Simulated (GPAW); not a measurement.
A computed S K-edge spectrum of one site in a crystal of Na, S and Ti, with its zero at a photon energy of about 2456.8 eV (raw 2473.6 eV, less 16.8 eV of added terms; LDA puts this hole about 9 eV below PBE, itself good to a few eV). Method: GPAW, LDA, excited-electron core hole (neutral cell) in a small cell, dipole transitions, broadening that rises with energy.

Energy from the lowest empty level; intensity scaled to a mean of 1 over the first 20 eV:

| E (eV) | intensity |
| --- | --- |
| -2.0 | 0.00 |
| -1.5 | 0.00 |
| -1.0 | 0.00 |
| -0.5 | 0.07 |
| 0.0 | 0.41 |
| 0.5 | 0.75 |
| 1.0 | 0.69 |
| 1.5 | 0.87 |
| 2.0 | 1.35 |
| 2.5 | 0.94 |
| 3.0 | 0.43 |
| 3.5 | 0.68 |
| 4.0 | 1.10 |
| 4.5 | 1.04 |
| 5.0 | 1.02 |
| 5.5 | 1.16 |
| 6.0 | 1.20 |
| 6.5 | 1.21 |
| 7.0 | 1.26 |
| 7.5 | 1.37 |
| 8.0 | 1.50 |
| 8.5 | 1.52 |
| 9.0 | 1.43 |
| 9.5 | 1.27 |
| 10.0 | 1.12 |
| 10.5 | 1.02 |
| 11.0 | 0.96 |
| 11.5 | 0.95 |
| 12.0 | 0.98 |
| 12.5 | 1.00 |
| 13.0 | 0.99 |
| 13.5 | 0.94 |
| 14.0 | 0.89 |
| 14.5 | 0.84 |
| 15.0 | 0.82 |
| 15.5 | 0.81 |
| 16.0 | 0.81 |
| 16.5 | 0.82 |
| 17.0 | 0.84 |
| 17.5 | 0.87 |
| 18.0 | 0.90 |
| 18.5 | 0.93 |
| 19.0 | 0.95 |
| 19.5 | 0.97 |
| 20.0 | 0.97 |
| 20.5 | 0.94 |
| 21.0 | 0.90 |
| 21.5 | 0.85 |
| 22.0 | 0.80 |
| 22.5 | 0.77 |
| 23.0 | 0.74 |
| 23.5 | 0.72 |
| 24.0 | 0.71 |
| 24.5 | 0.71 |
| 25.0 | 0.72 |
| 25.5 | 0.72 |
| 26.0 | 0.73 |
| 26.5 | 0.72 |
| 27.0 | 0.72 |
| 27.5 | 0.71 |
| 28.0 | 0.71 |
| 28.5 | 0.71 |
| 29.0 | 0.73 |
| 29.5 | 0.76 |
| 30.0 | 0.82 |
| 30.5 | 0.90 |
| 31.0 | 1.00 |
| 31.5 | 1.10 |
| 32.0 | 1.20 |

Q: Which coordination does this site have?

A K edge sees empty p states; the first features are S p mixed into the empty d states of the Ti neighbours, and the broad ones above probably into the cations' higher empty bands. It is atom 2 of NaTiS2 (P-3m1), with 3 Ti at 2.50 Å and 3 Na at 2.83 Å (distorted trigonal prismatic, site symmetry 3m). Its main maxima below 24 eV lie at 0.6 eV (0.77), 2.0 eV (1.35), 4.1 eV (1.12), 8.4 eV (1.53), 12.6 eV (1.00) and 19.7 eV (0.97). A near-edge spectrum doesn't fix the structure by itself; it is matched against candidates. The primitive cell holds an odd number of electrons, so a spin-paired run has to come out metallic; that is right for a metal, but some such compounds are magnetic or distorted insulators. The structure is a computed Materials Project entry and may be a hypothetical form.

Wall times of the underlying runs (GPAW, LDA, NaTiS2, cutoff 500 eV), all on 4 MPI ranks of Arm Neoverse V2, shared host:

| run | atoms | k-mesh | spectrum's k-mesh | empty bands | core hole | wall time |
| --- | --- | --- | --- | --- | --- | --- |
| SCF | 4 | 8×8×4 | – | – | – | 21 s |
| core-level spectrum | 16 | 4×4×4 | 5×5×5 | 198 | XCH | 20 min |

[Hosts, paths, dates, database ids (printed as entryN), source tags and the programs' standing remarks are cut or masked in the printed files.]

[Lists of maxima count a maximum above −3 eV only where it reaches 4 % of the highest in the window and stands out from its surroundings by 2 % of it (1.5 % where it reaches 55 %); shoulders and weaker maxima are passed over, and of the rest the first, up to two pre-edge ones and the few strongest are named.]
